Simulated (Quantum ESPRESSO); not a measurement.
# λ and ρ(T) of NbC (Fm-3m) from pw.x, ph.x and EPW, part 2 of 5

How strongly do phonons scatter the electrons of NbC (Fm-3m), and how dense must the meshes be?

Quantum ESPRESSO 7.5; DFT LDA, scalar-relativistic, plane waves, PseudoDojo 0.4.1 norm-conserving pseudopotentials.

So far. Step 2 (Relaxation): The volume ends at 10.86 Å³ an atom, -2.6 % from the start. Step 3 (Ground state): The Fermi level lies at 19.27 eV and the pressure is -0.047 GPa.

### 4. Phonons on the coarse mesh

ph.x gives the dynamical matrices and the changes of the potential on a coarse q mesh, which EPW interpolates.

File ph.in:

```
phonons
 &inputph
    prefix='x',
    outdir='./tmp',
    tr2_ph=1.0d-14,
    fildyn='x.dyn',
    fildvscf='dvscf',
    ldisp=.true.,
    nq1=3,
    nq2=3,
    nq3=3,
    alpha_mix(1)=0.5,
    amass(1)=92.9064,
    amass(2)=12.011,
 /
```

Started as:

```
> OMP_NUM_THREADS=1 mpirun -n 8 ph.x -nk 8 -in ph.in > ph.out
```

The program printed:

```text
[banner, memory and clock lines left out]
Program PHONON v.7.5

     ./tmp/x.save/

     IMPORTANT: XC functional enforced from input :
     Exchange-correlation= PW
                           (   1   4   0   0   0   0   0)
     Any further DFT definition will be discarded
     Please, verify this is what you really want

     G-vector sticks info

     Reading collected, re-writing distributed wavefunctions in ./tmp/

     Dynamical matrices for ( 3, 3, 3)  uniform grid of q-points
     (   4 q-points):
       N         xq(1)         xq(2)         xq(3)
       1   0.000000000   0.000000000   0.000000000
       2   0.235702260   0.235702260  -0.235702260
       3   0.471404521   0.000000000  -0.000000000
       4  -0.000000000  -0.471404521   0.471404521

     Number and degeneracy of irreps per q-point
       N         xq(1)         xq(2)         xq(3)   N irreps
       1   0.000000000   0.000000000   0.000000000       2
        3   3
       2   0.235702260   0.235702260  -0.235702260       4
        1   1   2   2
       3   0.471404521   0.000000000  -0.000000000       4
        1   1   2   2
       4  -0.000000000  -0.471404521   0.471404521       6
     No degeneracy

     Saving dvscf to file. Distribute only q points, not irreducible representations.

     Calculation of q =    0.0000000   0.0000000   0.0000000

Possibly too few bands at point    1   0.00000   0.00000   0.00000

     phonons

     bravais-lattice index     =            0
     lattice parameter (alat)  =       5.9189  a.u.
     unit-cell volume          =     146.6262 (a.u.)^3
     number of atoms/cell      =            2
     number of atomic types    =            2
     kinetic-energy cut-off    =      82.0000  Ry
     charge density cut-off    =     328.0000  Ry
     convergence threshold     =      1.0E-14
     beta                      =       0.5000
     number of iterations used =            4
     Exchange-correlation= PW
                           (   1   4   0   0   0   0   0)

     celldm(1)=    5.91892  celldm(2)=    0.00000  celldm(3)=    0.00000
     celldm(4)=    0.00000  celldm(5)=    0.00000  celldm(6)=    0.00000

     crystal axes: (cart. coord. in units of alat)
               a(1) = (  0.0000  0.7071  0.7071 )
               a(2) = (  0.7071  0.0000  0.7071 )
               a(3) = (  0.7071  0.7071  0.0000 )

     reciprocal axes: (cart. coord. in units 2 pi/alat)
               b(1) = ( -0.7071  0.7071  0.7071 )
               b(2) = (  0.7071 -0.7071  0.7071 )
               b(3) = (  0.7071  0.7071 -0.7071 )

     Atoms inside the unit cell:

     Cartesian axes

     site n.  atom      mass           positions (alat units)
        1  Nb     92.9064   tau(    1) = (    0.00000    0.00000    0.00000  )
        2  C      12.0110   tau(    2) = (    0.70711    0.70711    0.70711  )

     Computing dynamical matrix for
                    q = (   0.0000000   0.0000000   0.0000000 )

     49 Sym.Ops. (with q -> -q+G )

     G cutoff =  291.0707  (  14649 G-vectors)     FFT grid: ( 36, 36, 36)

     number of k points=    35  Marzari-Vanderbilt smearing, width (Ry)=  0.0200

     PseudoPot. # 1 for Nb read from file:
     ./pseudo/Nb.upf
     Pseudo is Norm-conserving + core correction, Zval = 13.0
     Using radial grid of 1640 points,  6 beta functions with:
                l(1) =   0
                l(2) =   0
                l(3) =   1
                l(4) =   1
                l(5) =   2
                l(6) =   2

     PseudoPot. # 2 for C  read from file:
     ./pseudo/C.upf
     Pseudo is Norm-conserving + core correction, Zval =  4.0
     Using radial grid of 1234 points,  4 beta functions with:
                l(1) =   0
                l(2) =   0
                l(3) =   1
                l(4) =   1

     Mode symmetry, O_h (m-3m)  point group:

     Atomic displacements:
     There are    2 irreducible representations

     Representation     1      3 modes -  To be done

     Representation     2      3 modes -  To be done

     Alpha used in Ewald sum =   2.8000

     Representation #   1 modes #   1   2   3

     Self-consistent Calculation

     Pert. #  1: Fermi energy shift (Ry) =     0.0000E+00     5.4856E-38
     Pert. #  2: Fermi energy shift (Ry) =    -8.6165E-27    -1.0971E-37
     Pert. #  3: Fermi energy shift (Ry) =     1.5510E-25     7.0530E-38

      thresh= 1.000E-02 alpha_mix =  0.500 |ddv_scf|^2 =  2.251E-07

     Pert. #  1: Fermi energy shift (Ry) =    -1.2063E-25     9.7958E-40
     Pert. #  2: Fermi energy shift (Ry) =    -4.3082E-25    -9.7958E-40
     Pert. #  3: Fermi energy shift (Ry) =     6.8932E-26     0.0000E+00

      thresh= 4.745E-05 alpha_mix =  0.500 |ddv_scf|^2 =  7.182E-09

     Pert. #  1: Fermi energy shift (Ry) =     1.7233E-26     0.0000E+00
     Pert. #  2: Fermi energy shift (Ry) =     9.2196E-25    -1.2245E-40
     Pert. #  3: Fermi energy shift (Ry) =     8.6165E-26     2.7551E-40

      thresh= 8.474E-06 alpha_mix =  0.500 |ddv_scf|^2 =  2.459E-10

     Pert. #  1: Fermi energy shift (Ry) =     1.7233E-26    -2.2959E-41
     Pert. #  2: Fermi energy shift (Ry) =     9.3058E-25     7.2703E-41
     Pert. #  3: Fermi energy shift (Ry) =    -3.4466E-26    -4.5918E-41

      thresh= 1.568E-06 alpha_mix =  0.500 |ddv_scf|^2 =  1.474E-11

     Pert. #  1: Fermi energy shift (Ry) =     1.7233E-25     1.1479E-41
     Pert. #  2: Fermi energy shift (Ry) =    -1.9818E-25     2.6785E-41
     Pert. #  3: Fermi energy shift (Ry) =     5.1699E-26    -1.5306E-41

      thresh= 3.839E-07 alpha_mix =  0.500 |ddv_scf|^2 =  7.135E-14

     Pert. #  1: Fermi energy shift (Ry) =    -1.2063E-25    -8.6096E-42
[...]
thresh= 2.671E-08 alpha_mix =  0.500 |ddv_scf|^2 =  8.072E-16

     End of self-consistent calculation

     Convergence has been achieved

     Representation #   2 modes #   4   5   6

     Self-consistent Calculation

[...]
thresh= 1.000E-02 alpha_mix =  0.500 |ddv_scf|^2 =  2.278E-06

[...]
thresh= 1.509E-04 alpha_mix =  0.500 |ddv_scf|^2 =  3.367E-08

[...]
thresh= 1.835E-05 alpha_mix =  0.500 |ddv_scf|^2 =  2.647E-09

[...]
Pert. #  2: Fermi energy shift (Ry) =    -1.3409E-25     2.8699E-41
     Pert. #  3: Fermi energy shift (Ry) =    -3.7697E-26     3.8265E-42

      thresh= 5.145E-06 alpha_mix =  0.500 |ddv_scf|^2 =  1.127E-11

     Pert. #  1: Fermi energy shift (Ry) =     4.7391E-26     1.9611E-41
     Pert. #  2: Fermi energy shift (Ry) =    -6.1392E-26    -1.9132E-42
     Pert. #  3: Fermi energy shift (Ry) =     1.2925E-26    -1.7937E-42

[...]
b(1) = ( -0.707107  0.707107  0.707107 )
               b(2) = (  0.707107 -0.707107  0.707107 )
               b(3) = (  0.707107  0.707107 -0.707107 )

     PseudoPot. # 1 for Nb read from file:
     ./pseudo/Nb.upf
     Pseudo is Norm-conserving + core correction, Zval = 13.0
     Using radial grid of 1640 points,  6 beta functions with:
                l(1) =   0
                l(2) =   0
                l(3) =   1
                l(4) =   1
                l(5) =   2
                l(6) =   2

     PseudoPot. # 2 for C  read from file:
     ./pseudo/C.upf
     Pseudo is Norm-conserving + core correction, Zval =  4.0
     Using radial grid of 1234 points,  4 beta functions with:
[...]
atomic species   valence    mass     pseudopotential
     Nb               13.00    92.90640     Nb( 1.00)
     C                 4.00    12.01100     C ( 1.00)

     48 Sym. Ops., with inversion, found

   Cartesian axes

     site n.     atom                  positions (alat units)
         1        Nb     tau(   1) = (   0.0000000   0.0000000   0.0000000  )
         2        C      tau(   2) = (   0.7071068   0.7071068   0.7071068  )

     number of k points=   450  Marzari-Vanderbilt smearing, width (Ry)=  0.0200

     Number of k-points >= 100: set verbosity='high' to print them.

     Dense  grid:    14649 G-vectors     FFT dimensions: (  36,  36,  36)

     The potential is recalculated from file :
     ./tmp/_ph0/x.q_4/x.save/charge-density

     Starting wfcs are   14 atomic wfcs

     Band Structure Calculation
     Davidson diagonalization with overlap

     ethr =  5.88E-11,  avg # of iterations = 13.4

     End of band structure calculation

     Number of k-points >= 100: set verbosity='high' to print the bands.

     the Fermi energy is    19.2680 ev

     Writing config to output data dir ./tmp/_ph0/x.q_4/x.save/ :
     XML data file

Possibly too few bands at point    1   0.00000   0.00000   0.00000

     phonons

     bravais-lattice index     =            0
     lattice parameter (alat)  =       5.9189  a.u.
     unit-cell volume          =     146.6262 (a.u.)^3
     number of atoms/cell      =            2
     number of atomic types    =            2
     kinetic-energy cut-off    =      82.0000  Ry
     charge density cut-off    =     328.0000  Ry
     convergence threshold     =      1.0E-14
     beta                      =       0.5000
     number of iterations used =            4
     Exchange-correlation= PW
                           (   1   4   0   0   0   0   0)

     celldm(1)=    5.91892  celldm(2)=    0.00000  celldm(3)=    0.00000
     celldm(4)=    0.00000  celldm(5)=    0.00000  celldm(6)=    0.00000

     crystal axes: (cart. coord. in units of alat)
               a(1) = (  0.0000  0.7071  0.7071 )
               a(2) = (  0.7071  0.0000  0.7071 )
               a(3) = (  0.7071  0.7071  0.0000 )

     reciprocal axes: (cart. coord. in units 2 pi/alat)
               b(1) = ( -0.7071  0.7071  0.7071 )
               b(2) = (  0.7071 -0.7071  0.7071 )
               b(3) = (  0.7071  0.7071 -0.7071 )

     Atoms inside the unit cell:

     Cartesian axes

     site n.  atom      mass           positions (alat units)
        1  Nb     92.9064   tau(    1) = (    0.00000    0.00000    0.00000  )
        2  C      12.0110   tau(    2) = (    0.70711    0.70711    0.70711  )

     Computing dynamical matrix for
                    q = (  -0.0000000  -0.4714045   0.4714045 )

      4 Sym.Ops. (no q -> -q+G )

     G cutoff =  291.0707  (  14649 G-vectors)     FFT grid: ( 36, 36, 36)

     number of k points=   450  Marzari-Vanderbilt smearing, width (Ry)=  0.0200

     PseudoPot. # 1 for Nb read from file:
     ./pseudo/Nb.upf
     Pseudo is Norm-conserving + core correction, Zval = 13.0
     Using radial grid of 1640 points,  6 beta functions with:
[...]
l(3) =   1
                l(4) =   1
                l(5) =   2
                l(6) =   2

     PseudoPot. # 2 for C  read from file:
     ./pseudo/C.upf
     Pseudo is Norm-conserving + core correction, Zval =  4.0
     Using radial grid of 1234 points,  4 beta functions with:
                l(1) =   0
                l(2) =   0
                l(3) =   1
                l(4) =   1

     Mode symmetry, C_2v (mm2)  point group:

     Atomic displacements:
     There are    6 irreducible representations

     Representation     1      1 modes -  To be done

     Representation     2      1 modes -  To be done

     Representation     3      1 modes -  To be done

     Representation     4      1 modes -  To be done

     Representation     5      1 modes -  To be done

     Representation     6      1 modes -  To be done

     Alpha used in Ewald sum =   2.8000

     Representation #   1 mode #   1

     Self-consistent Calculation

[...]
End of self-consistent calculation

     Convergence has been achieved

     Representation #   2 mode #   2

     Self-consistent Calculation

[...]
End of self-consistent calculation

     Convergence has been achieved

     Representation #   3 mode #   3

     Self-consistent Calculation

[...]
End of self-consistent calculation

     Convergence has been achieved

     Representation #   4 mode #   4

     Self-consistent Calculation

[...]
End of self-consistent calculation

     Convergence has been achieved

     Representation #   5 mode #   5

     Self-consistent Calculation

[...]
End of self-consistent calculation

     Convergence has been achieved

     Representation #   6 mode #   6

     Self-consistent Calculation

      thresh= 1.000E-02 alpha_mix =  0.500 |ddv_scf|^2 =  1.801E-04

      thresh= 1.342E-03 alpha_mix =  0.500 |ddv_scf|^2 =  1.883E-05

      thresh= 4.339E-04 alpha_mix =  0.500 |ddv_scf|^2 =  5.395E-08

      thresh= 2.323E-05 alpha_mix =  0.500 |ddv_scf|^2 =  7.292E-10

      thresh= 2.700E-06 alpha_mix =  0.500 |ddv_scf|^2 =  2.485E-11

      thresh= 4.985E-07 alpha_mix =  0.500 |ddv_scf|^2 =  1.696E-12

      thresh= 1.302E-07 alpha_mix =  0.500 |ddv_scf|^2 =  2.204E-14

      thresh= 1.485E-08 alpha_mix =  0.500 |ddv_scf|^2 =  3.478E-16

     End of self-consistent calculation

     Convergence has been achieved

     Number of q in the star =   12
     List of q in the star:
          1  -0.000000000  -0.471404521   0.471404521
          2   0.000000000   0.471404521   0.471404521
          3  -0.000000000  -0.471404521  -0.471404521
          4   0.471404521   0.471404521   0.000000000
          5  -0.471404521   0.471404521   0.000000000
          6   0.471404521  -0.471404521   0.000000000
          7  -0.471404521  -0.471404521  -0.000000000
          8   0.000000000   0.471404521  -0.471404521
          9   0.471404521  -0.000000000  -0.471404521
         10   0.471404521   0.000000000   0.471404521
         11  -0.471404521   0.000000000  -0.471404521
         12  -0.471404521  -0.000000000   0.471404521

     Diagonalizing the dynamical matrix

     q = (   -0.000000000  -0.471404521   0.471404521 )

 **************************************************************************
     freq (    1) =       4.787356 [THz] =     159.689010 [cm-1]
     freq (    2) =       6.032631 [THz] =     201.226903 [cm-1]
     freq (    3) =       7.042807 [THz] =     234.922763 [cm-1]
     freq (    4) =      17.060241 [THz] =     569.068371 [cm-1]
     freq (    5) =      18.247231 [THz] =     608.662118 [cm-1]
     freq (    6) =      18.444314 [THz] =     615.236103 [cm-1]
 **************************************************************************

     Mode symmetry, C_2v (mm2)  point group:

     freq (   1-   1) =        159.7  [cm-1]   --> B_1  D_3  S_3
     freq (   2-   2) =        201.2  [cm-1]   --> A_1  D_1  S_1
     freq (   3-   3) =        234.9  [cm-1]   --> B_2  D_4  S_4
     freq (   4-   4) =        569.1  [cm-1]   --> B_2  D_4  S_4
     freq (   5-   5) =        608.7  [cm-1]   --> B_1  D_3  S_3
     freq (   6-   6) =        615.2  [cm-1]   --> A_1  D_1  S_1
```

Elapsed: 6.7 min, on 8 MPI ranks of Arm Neoverse V1, shared host; 54 min of CPU time.

This step gave:

| Quantity | Value |
| --- | --- |
| lowest frequency off the zone centre | 153.9 cm⁻¹ |
| largest magnitude of the acoustic modes at the zone centre, before the sum rule | 7.655 cm⁻¹ |

Frequencies at the irreducible wavevectors:

| q1 | q2 | q3 | star | mode 1 (cm⁻¹) | mode 2 (cm⁻¹) | mode 3 (cm⁻¹) | mode 4 (cm⁻¹) | mode 5 (cm⁻¹) | mode 6 (cm⁻¹) |
| --- | --- | --- | --- | --- | --- | --- | --- | --- | --- |
| 0 | 0 | 0 | 1 | -7.7 | -7.7 | -7.7 | 549.3 | 549.3 | 549.3 |
| 0 | 0 | 0.3333 | 8 | 156.6 | 156.6 | 244.9 | 595 | 595 | 652.3 |
| 0 | 0.3333 | 0.3333 | 6 | 153.9 | 187.2 | 187.2 | 544.6 | 544.6 | 586.9 |
| 0 | 0.3333 | -0.3333 | 12 | 159.7 | 201.2 | 234.9 | 569.1 | 608.7 | 615.2 |

The lowest mode off the zone centre lies at 154 cm⁻¹ and the highest of all solved modes at 652 cm⁻¹, so the solved wavevectors are stable. The acoustic modes at the centre lie within 7.7 cm⁻¹ of zero before the sum rule is imposed.

### 5. Bands for the check

Bands on a path serve later as the test of the Wannier interpolation; inside the frozen window, points that lie on the coarse mesh match by construction, and those between them test it.

File bands.in:

```
 &control
    calculation='bands',
    prefix='x',
    outdir='./tmp',
    pseudo_dir='./pseudo',
    verbosity='high',
 /
 &system
    ibrav=0,
    nat=2,
    ntyp=2,
    ecutwfc=82.0,
    occupations='smearing',
    smearing='mv',
    degauss=0.02,
    nbnd=41,
 /
 &electrons
    conv_thr=1.0d-10,
 /
ATOMIC_SPECIES
 Nb     92.9064  Nb.upf
 C      12.0110  C.upf
CELL_PARAMETERS angstrom
     0.000000000    2.214768600    2.214768600
     2.214768600    0.000000000    2.214768600
     2.214768600    2.214768600    0.000000000
ATOMIC_POSITIONS crystal
 Nb     0.000000000   0.000000000   0.000000000
 C      0.500000000   0.500000000   0.500000000
K_POINTS crystal
40
 0.37500000 0.37500000 0.75000000 0.02500000
 0.34615385 0.34615385 0.69230769 0.02500000
 0.31730769 0.31730769 0.63461538 0.02500000
 0.28846154 0.28846154 0.57692308 0.02500000
[the list of k-points goes on]
```

Started as:

```
> OMP_NUM_THREADS=1 mpirun -n 8 pw.x -nk 8 -in bands.in > bands.out
```

The program printed:

```text
[banner, memory and clock lines left out]
[...]
number of Kohn-Sham states=           41
```

Wall time 5.8 s (8 MPI ranks).

### 6. States on the coarse mesh

Wannier functions need the states on a full uniform k mesh, and the couplings need it to be a multiple of the q mesh.

File nscf.in:

```
 &control
    calculation='nscf',
    prefix='x',
    outdir='./tmp',
    pseudo_dir='./pseudo',
    verbosity='high',
 /
 &system
    ibrav=0,
    nat=2,
    ntyp=2,
    ecutwfc=82.0,
    occupations='smearing',
    smearing='mv',
    degauss=0.02,
    nbnd=41,
 /
 &electrons
    conv_thr=1.0d-11,
 /
ATOMIC_SPECIES
 Nb     92.9064  Nb.upf
 C      12.0110  C.upf
CELL_PARAMETERS angstrom
     0.000000000    2.214768600    2.214768600
     2.214768600    0.000000000    2.214768600
     2.214768600    2.214768600    0.000000000
ATOMIC_POSITIONS crystal
 Nb     0.000000000   0.000000000   0.000000000
 C      0.500000000   0.500000000   0.500000000
K_POINTS crystal
729
 0.00000000 0.00000000 0.00000000 0.00137174
 0.00000000 0.00000000 0.11111111 0.00137174
 0.00000000 0.00000000 0.22222222 0.00137174
 0.00000000 0.00000000 0.33333333 0.00137174
[the list of k-points goes on]
```

Started as:

```
> OMP_NUM_THREADS=1 mpirun -n 8 pw.x -nk 8 -in nscf.in > nscf.out
```

The program printed:

```text
[banner, memory and clock lines left out]
[...]
number of Kohn-Sham states=           41
     the Fermi energy is    19.2680 ev
```

It took 1.7 min on 8 MPI ranks; 14 min of CPU time.

(Continued in part 3 of 5.)

[The logs of pw.x and epw.x are selected lines.]

[Logs are printed without paths, hosts, clocks, repeated set-up lines and the standing remarks that a program may print on its own settings, such as how far it seeks lower states.]

[Hosts, paths, dates, database ids (printed as entryN), source tags and the programs' standing remarks are cut or masked in the printed files.]
